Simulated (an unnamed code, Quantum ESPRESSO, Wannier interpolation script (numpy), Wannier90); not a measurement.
# CrB2: Hall conductivities by two programs, part 2 of 2

The same cell of CrB2 goes through two programs. Which numbers are robust?

unnamed code, and Quantum ESPRESSO with Wannier90; PBE, plane waves, spinors with spin–orbit coupling; Wannier interpolation.

So far. Step 4 (Berry-phase sums): On the meshes from coarse to fine the spin Hall component z:xy at 100 K reads 158, 190 and 203 (hbar/e) S/cm. The last step changes it by about 6 %. Step 5 (SCF on spinors, Quantum ESPRESSO): The run ends ferromagnetic, in the typed pattern.

## Step 6: States on the Wannier mesh

Level of this step: PBE plane-wave DFT on spinors with spin-orbit coupling, PseudoDojo norm-conserving fully relativistic potentials (Quantum ESPRESSO).

This interface needs every point of a uniform mesh, without symmetry, and many empty states for the outer window.

The input, nscf.in:

```
&control
  calculation = 'nscf', prefix = 'w', outdir = './tmp', pseudo_dir = './pseudo', verbosity = 'low'
/
&system
  ibrav = 0, nat = 3, ntyp = 2
  ecutwfc = 71
  occupations = 'smearing', smearing = 'mv', degauss = 0.009996
  nbnd = 78
  noncolin = .true., lspinorb = .true.
  starting_magnetization(1) = 0.268, angle1(1) = 0.0000, angle2(1) = 0.0000
  nosym = .true., noinv = .true.
/
&electrons
  conv_thr = 1e-09, mixing_beta = 0.4, mixing_mode = 'local-TF', electron_maxstep = 100, diago_full_acc = .true.
/
CELL_PARAMETERS angstrom
 2.97000000 0.00000000 0.00000000
 -1.48500000 2.57209545 0.00000000
 0.00000000 0.00000000 3.07000000
ATOMIC_SPECIES
 Cr 1.0 Cr.upf
 B 1.0 B.upf
ATOMIC_POSITIONS crystal
 Cr 0.00000000 0.00000000 0.00000000
 B 0.33333333 0.66666667 0.50000000
 B 0.66666667 0.33333333 0.50000000
K_POINTS crystal
64
 0.0000000000 0.0000000000 0.0000000000 0.01562500
 0.0000000000 0.0000000000 0.2500000000 0.01562500
 0.0000000000 0.0000000000 0.5000000000 0.01562500
 ... (the rest of the uniform mesh)
```

Command:

```
$ OMP_NUM_THREADS=1 mpirun -n 4 pw.x -nk 4 -in nscf.in > nscf.out
```

Log:

```text
[excerpt: banner, timings and solver notes left out]
[banner, memory and clock lines left out]
     bravais-lattice index     =            0
     lattice parameter (alat)  =       5.6125  a.u.
     unit-cell volume          =     158.2627 (a.u.)^3
     number of atoms/cell      =            3
     number of atomic types    =            2
     number of electrons       =        20.00
     number of Kohn-Sham states=           78
     kinetic-energy cutoff     =      71.0000  Ry
     charge density cutoff     =     284.0000  Ry
[...]
34.9887  35.0286  39.5870  40.1542  40.8059  41.0482  42.3283  42.6594
    45.4156  45.7047  46.5256  46.6784  49.5641  49.8609  51.2104  51.4423
    52.0391  52.2682  52.3367  52.6702  54.4578  54.8800  56.2901  56.5453
    56.8593  57.0832  57.8795  58.4847  59.9679  60.2547  60.4449  60.9178
    61.9574  62.5899  63.4031  63.5260  63.8411  63.9189
     the Fermi energy is    16.5786 ev
     (compare with:    16.5537 eV, computed in scf)
     XML data file, pseudopotentials, collected wavefunctions
```

## Step 7: Overlaps, projections and spin matrices

Overlaps between neighbouring points give spreads and the position operator; the spin matrices serve the spin current.

The input, pw2wan.in:

```
&inputpp
  outdir = './tmp', prefix = 'w', seedname = 'w'
  write_mmn = .true., write_amn = .true., write_spn = .true., spn_formatted = .true.
/
```

Command:

```
$ OMP_NUM_THREADS=1 mpirun -n 4 pw2wannier90.x -in pw2wan.in > pw2wannier90.out
```

Log:

```text
[excerpt: banner, timings and solver notes left out]
[banner, memory and clock lines left out]
     Reading nscf_save data
     ./tmp/w.save/
     IMPORTANT: XC functional enforced from input :
     Exchange-correlation= PBE
                           (   1   4   3   4   0   0   0)
     Any further DFT definition will be discarded
     Please, verify this is what you really want
     Reading collected, re-writing distributed wavefunctions
      Spin CASE ( non-collinear )
  Wannier mode is: standalone
  -----------------
  *** Reading nnkp
  -----------------
[...]
0.000000    0.000000    0.000000  1  1  1    1.000000
[... cut ...]
  *** Compute  A projections
  Number of local k points =       64
  AMN calculated
  ---------------
  *** Compute  M
  ---------------
  Number of local k points =       64
  MMN calculated
  ------------------
  *** Compute  Spin
  ------------------
  Number of local k points =       64
  SPIN calculated
  *** Orbital terms are not computed
  *** SHC terms are not computed
  ----------------
  *** Write bands
  ----------------
  *** Plot info is not printed
  *** Parity info is not printed
  ------------
  *** Stop pp
  ------------
     Internal routines:
     Internal routines:
```

## Step 8: Wannier90

Wannier90 first disentangles the subspace, then fixes the gauge.

The input, w.win:

```
num_wann = 34
num_bands = 70
exclude_bands = 1-8
dis_win_max = 63.87
dis_froz_max = 18.55
dis_num_iter = 200
dis_conv_tol = 1e-7
dis_mix_ratio = 0.8
num_iter = 200
conv_tol = 1e-6
conv_window = 4
num_print_cycles = 50
guiding_centres = true
spinors = true
spn_formatted = true
write_u_matrices = true
begin projections
f=0.000000,0.000000,0.000000:s;p;d
f=0.333333,0.666667,0.500000:s;p
f=0.666667,0.333333,0.500000:s;p
end projections
begin unit_cell_cart
ang
 2.97000000 0.00000000 0.00000000
 -1.48500000 2.57209545 0.00000000
 0.00000000 0.00000000 3.07000000
end unit_cell_cart
begin atoms_frac
Cr 0.00000000 0.00000000 0.00000000
B 0.33333333 0.66666667 0.50000000
B 0.66666667 0.33333333 0.50000000
end atoms_frac
mp_grid = 4 4 4
begin kpoints
 0.0000000000 0.0000000000 0.0000000000
 0.0000000000 0.0000000000 0.2500000000
 0.0000000000 0.0000000000 0.5000000000
 ... (the rest of the uniform mesh)
end kpoints
```

Command:

```
$ OMP_NUM_THREADS=1 mpirun -n 4 wannier90.x w > wannier90.out
```

Log:

```text
[excerpt: banners, tables of k-points and intermediate centres left out]
                                    SYSTEM
                                    ------
                              Lattice Vectors (Ang)
                    a_1     2.970000   0.000000   0.000000
                    a_2    -1.485000   2.572095   0.000000
                    a_3     0.000000   0.000000   3.070000
                   Unit Cell Volume:      23.45211  (Ang^3)
                        Reciprocal-Space Vectors (Ang^-1)
                    b_1     2.115551   1.221414  -0.000000
[...]
 All done: wannier90 exiting
```

This step gave:

| Quantity | Value |
| --- | --- |
| gauge-invariant spread | 17.18 Å² |
| diagonal spread | 0.002865 Å² |
| off-diagonal spread | 5.053 Å² |
| total spread | 22.24 Å² |

Interpolated by postw90 (geninterp) along a path through the zone, the model misses the run's bands near the Fermi energy by 38 meV r.m.s. (223 meV at most).

## Step 9: Interpolation on dense meshes

The same sums are made on Wannier90's model.

A script takes Wannier90's subspace and gauge as they are, with no iterations of its own, and reads the exact spin matrices. Pairs of states closer than 0.02 eV are damped in the spin and orbital sums (the key broadening serves the optics alone). Meshes are rounded to multiples of the Wannier mesh, and the results are averaged over the point group, which imposes its zeros and equalities. The key l_leaves_out drops the listed p shells from the orbital operator. Vectors are given as (σ_yz, σ_zx, σ_xy). The axis is that of the majority spin, which the programs print as a positive magnetization (up less down electrons); the magnetic moment of electrons points against their spin, so papers that count along it give the other sign.

The input, berry.in:

```
seed = w
model = wannier90
reduce_mesh = true
fermi_energy = 16.55368
temperature = 100
threads = 4
electrons = 12
moments = 0.000 -0.000 1.595  -0.000 0.000 -0.026  0.000 0.000 -0.026
meshes = 28 28 28  60 60 60  92 92 92
outer_window = 1.62 63.87
frozen_window = 1.62 18.55
l_leaves_out = 2  # p shells of the metals
broadening = 0.2
plane = -0.5 -0.5 -0.0  1 0 0  0 1 0
plane_points = 61
node_window = 0.2
node_mesh = 14
```

Command:

```
$ python berry.py berry.in
```

Log:

```text
Wannier interpolation of Berry-phase quantities

 bands 70, functions 34, k-points 64 (4 4 4), neighbours 8
 states in the outer window: 57 to 69; frozen: 13 to 18
 subspace: Omega_I = 17.1791 A^2 [...]; least singular value of the projections 2.49e-01; [...]; share on the trial orbitals 0.9939
 total spread 22.2354 A^2
   n      centre (A)                     spread (A^2)
   1   -0.1484    0.5356   -0.0007     0.8053
   2   -0.6436    0.0881    0.0000     0.8559
   3   -0.0005    0.0007    0.6567     0.8652
   4   -0.0007   -0.0007    0.6973     0.9023
   5    0.4637    0.3062    0.0006     0.8053
   6    0.6590   -0.0480    0.0039     0.8607
[...]
sums are averaged over 24 operations of the point group (12 with time reversal)
 Fermi level of the model for 12 electrons at 100 K: 16.5287 eV (-25 meV from the typed one)
 model ready after 6 s

 anomalous Hall conductivity at the Fermi level (S/cm)
   mesh            T = 0: yz          zx          xy    |  T: yz          zx          xy       seconds   points summed
   28   28   28          0.0         0.0      -258.1  |         0.0         0.0      -290.9      12.3     21952
   60   60   60          0.0         0.0      -306.7  |         0.0         0.0      -334.0       7.7     13824
   92   92   92          0.0         0.0      -320.7  |         0.0         0.0      -287.7      23.6     43008
 mesh 28 28 28: spin Hall z:xy x:yz y:zx      90.9       1.2    -142.0; orbital    2087.6    2111.4    2591.7; Nernst   0.000   0.000  -0.055
 mesh 60 60 60: spin Hall z:xy x:yz y:zx     146.8      24.0     229.8; orbital    2058.3    2136.8    2567.9; Nernst   0.000   0.000   0.012
 mesh 92 92 92: spin Hall z:xy x:yz y:zx     140.9      24.5     177.3; orbital    2035.4    2134.2    2609.6; Nernst   0.000   0.000   0.699
 largest part removed by the averaging on the shifted mesh 28 28 28 (noise of model and mesh): ahc 6, shc 123, ohc 131

 at the Fermi level, T = 100 K: states below 12.000, density of states 2.104 /eV a cell
 anomalous Nernst conductivity yz zx xy (A/(m K)):     0.000     0.000     0.699
 plasma energies xx yy zz (eV):    4.905    4.905    5.739
 spin moment of the model (muB):    0.000    0.000    1.630
 orbital moment about the atoms (muB):   0.0000   0.0000  -0.0266
 spin Hall conductivity ((hbar/e) S/cm); rows current, columns field
   x         0.0        0.0        0.0
             0.0        0.0       24.5
             0.0     -177.3        0.0
   y         0.0        0.0      -24.5
             0.0        0.0        0.0
           177.3        0.0        0.0
   z         0.0      140.9        0.0
          -140.9        0.0        0.0
             0.0        0.0        0.0
 orbital (atom-centred) Hall conductivity ((hbar/e) S/cm); rows current, columns field
   x         0.0        0.0        0.0
             0.0        0.0     2134.2
             0.0    -2609.6        0.0
   y         0.0        0.0    -2134.2
             0.0        0.0        0.0
          2609.6        0.0        0.0
   z         0.0     2035.4        0.0
         -2035.4        0.0        0.0
             0.0        0.0        0.0
[...]
curvature map on 61 x 61 points: largest |Omega| x y z (A^2)       34.0       35.0     4275.6

 touching points of neighbouring bands within 0.2 eV: 40 found (10 s; the search isn't exhaustive)
    k (fractional)              lower band  E-EF (eV)  Chern number
  -0.0001  -0.0006  -0.3506       14       0.101 line or unresolved
   0.2425  -0.1701   0.1035       12       0.152 line or unresolved
  -0.0016   0.0019   0.3506       14       0.102 line or unresolved
   0.1598   0.0717  -0.1024       12       0.176 line or unresolved
  -0.4133   0.2945  -0.1250       12       0.061       +1
  -0.4654  -0.2427   0.0002       13       0.008 line or unresolved
  -0.2438  -0.4661  -0.0005       13       0.010 line or unresolved
   0.1177   0.2930  -0.1251       12       0.054 line or unresolved
   0.2243   0.3900   0.0006       13      -0.151 line or unresolved
  -0.2913   0.4058   0.1227       12       0.055 line or unresolved
   0.2940   0.1152  -0.1221       12       0.061 line or unresolved
   0.2966   0.2417   0.0004       13      -0.003 line or unresolved
   0.1657   0.0712   0.1023       12       0.172 line or unresolved
  -0.5000   0.4999   0.1513       11      -0.154       -1
  -0.4159   0.1196   0.1241       12       0.059       -1
   0.3327  -0.3307   0.0544       12      -0.007 line or unresolved
  -0.3384  -0.2314  -0.0003       13      -0.087 line or unresolved
  -0.0722  -0.1602   0.1038       12       0.164 line or unresolved
   0.3563   0.4156   0.0001       13      -0.126 line or unresolved
   0.4222  -0.1203  -0.1247       12       0.076       +1
   0.4009   0.2258   0.0003       13      -0.147 line or unresolved
  -0.0001  -0.3215  -0.0445       12      -0.010 line or unresolved
  -0.2474  -0.4705  -0.0004       13       0.021 line or unresolved
  -0.1464  -0.0760  -0.1006       12       0.188 line or unresolved
  -0.2562  -0.2676  -0.0001       13       0.034 line or unresolved
   0.0727  -0.2318   0.1049       12       0.155 line or unresolved
   0.3824   0.2254   0.0005       13      -0.154 line or unresolved
   0.4193  -0.4210  -0.1266       12       0.019 line or unresolved
   0.1070  -0.2108   0.1014       12       0.164 line or unresolved
  -0.4999  -0.0001  -0.1640       12      -0.042       -1
  -0.2350  -0.2363  -0.1446       12       0.076       -1
   0.3222   0.2348   0.0006       13      -0.054 line or unresolved
  -0.2323  -0.3289  -0.0005       13      -0.066 line or unresolved
   0.4207  -0.1188   0.1242       12       0.078       -1
  -0.1141   0.4036  -0.1223       12       0.055       +1
  -0.2346   0.4690   0.1449       12       0.068       +1
  -0.2350  -0.2362   0.1448       12       0.077       +1
  -0.2912  -0.2436  -0.0002       13       0.007 line or unresolved
   0.2353  -0.4706   0.1448       12       0.076       +1
  -0.4693   0.2334   0.1449       12       0.067 line or unresolved

 done after 64 s
```

It took 64 s on 4 threads; peak memory 0.34 GiB; 3.5 min of CPU time.

Counting electrons on the dense mesh moves the Fermi energy by -25 meV from the typed one; the mesh and smearing of the self-consistent run and the miss of the model all enter. All sums of the script use the moved value.

The model follows the run's bands within 1.5 eV of the Fermi energy to 38 meV r.m.s. and 223 meV at worst, inside the 50 and 400 meV that were set as limits.

On the meshes from coarse to fine the Hall conductivity along the spin axis at 100 K reads -291, -334 and -288 S/cm. The last step changes it by about 16 %, so the sum is not converged.

On the meshes from coarse to fine the spin Hall component z:xy at 100 K reads 91, 147 and 141 (hbar/e) S/cm. The last step changes it by about 4 %.

## Step 10: The two chains compared

Potentials: norm-conserving in the unnamed code, norm-conserving in Quantum ESPRESSO (the same PseudoDojo files). Cutoffs 900 and 966 eV, self-consistent meshes 7×7×6 and 7×7×6, smearing 0.05 and 0.136 eV.

```
                                              quantity  unnamed  Quantum ESPRESSO
          Hall conductivity along the spin axis (S/cm)     -420              -288
                spin Hall conductivity ((hbar/e) S/cm)      203               141
miss along the path near the Fermi energy, r.m.s. (eV)  0.03290            0.0377
```

The runs together. Table of anomalous Hall conductivity by shift of the Fermi energy, zero at the neutral filling:

| shift of the Fermi energy (eV) | unnamed code (S/cm) | Quantum ESPRESSO (S/cm) |
| --- | --- | --- |
| -1.50 | 78.8 | 89.8 |
| -1.35 | 227 | 173 |
| -1.20 | -53 | -72.1 |
| -1.05 | 4510 | 266 |
| -0.95 | -64.4 | -54.2 |
| -0.80 | -91 | -42.4 |
| -0.65 | -1023 | -605 |
| -0.50 | -41.3 | -62.9 |
| -0.35 | 231 | -45.6 |
| -0.20 | 198 | 118 |
| -0.05 | -352 | -165 |
| 0.00 | -420 | -288 |
| 0.05 | -373 | -252 |
| 0.20 | 60.9 | 136 |
| 0.35 | 24.6 | 99.9 |
| 0.50 | -33.5 | 81.9 |
| 0.65 | -39.3 | 3.9 |
| 0.80 | -307 | -310 |
| 0.95 | -381 | -393 |
| 1.05 | -461 | -493 |
| 1.20 | -769 | -735 |
| 1.35 | -312 | -370 |
| 1.50 | -488 | -457 |

## Step 11: Results

| Item | Value |
| --- | --- |
| Hall conductivity along the spin axis, the unnamed code | -420 S/cm |
| Hall conductivity along the spin axis, Quantum ESPRESSO | -288 S/cm |
| spin Hall conductivity, the unnamed code | 203 (hbar/e) S/cm |
| spin Hall conductivity, Quantum ESPRESSO | 141 (hbar/e) S/cm |

**Reading.** The Hall conductivities, -420 and -288, differ by 31 % of the larger, more than the last mesh step of either sum. The cause can lie in the models or in the self-consistent states themselves; these runs don't tell which. The spin Hall conductivities, 203 and 141, differ by 31 % of the larger, more than the last mesh step of either sum. The cause can lie in the models or in the self-consistent states themselves; these runs don't tell which. In doubt for the unnamed code: the Hall value (on a common mesh the model from a second program gives -288 against -420 for one component) and the spin Hall value (on the coarsest mesh the averaging over the point group removed a part that isn't small against it). A shift of the Fermi energy by ±0.1 eV moves the largest component of the unnamed-code model between -420 and -33.9 S/cm, so doping, disorder or another functional can change it much. Narrow spikes in the scan can be artefacts of the mesh. In doubt for Quantum ESPRESSO: the Hall value (not converged in the mesh) and the spin Hall value (on the coarsest mesh the averaging over the point group removed a part that isn't small against it). Over the scan the two curves (xy) lie furthest apart at a shift of -1.05 eV (4510 against 266), which is 94 % of the larger curve's peak; it is a single point of the scan and may be an artefact of the mesh. Both models are summed by one script on like meshes, so this tests the states and the Wannier functions, not the sum. The spin operators differ too: projected for the unnamed code, exact for Quantum ESPRESSO. postw90, at 0 K, on coarse meshes and at the typed Fermi energy (+25 meV from the one used above), gives a Hall vector of (28, -157, -171) S/cm on 20×20×20 and a spin Hall component z:xy of 47.9 on 20×20×20; sums at 0 K on such meshes scatter widely, and this one lies far from the dense value. The self-consistent runs give net moments of 1.66 and 1.66 μB a cell. In the results only the spin Hall component with the spin along the moments is given; where spin–orbit splittings are small, it also hangs on the damping of close pairs (0.02 eV here). Only the intrinsic part is computed; wherever there are carriers, scattering adds side-jump and skew parts of either sign. The typed magnetic state was kept; it was not shown to be the lowest, and a real sample may order otherwise.

[Logs and program files are shortened in this print: banners, set-up blocks, solver, clock and traceback lines can be left out without a mark of their own.]

[Logs are printed without paths, hosts, clocks, repeated set-up lines and the standing remarks that a program may print on its own settings, such as how far it seeks lower states.]

[Hosts, paths, dates, database ids (printed as entryN), source tags and the programs' standing remarks are cut or masked in the printed files.]

[Where a cell is said to come from a database of computed structures, the database is the Materials Project.]

[Lattice constants of own cells that a recipe calls measured were typed without a cited source.]

[This study's Quantum ESPRESSO runs used version 7.5.]
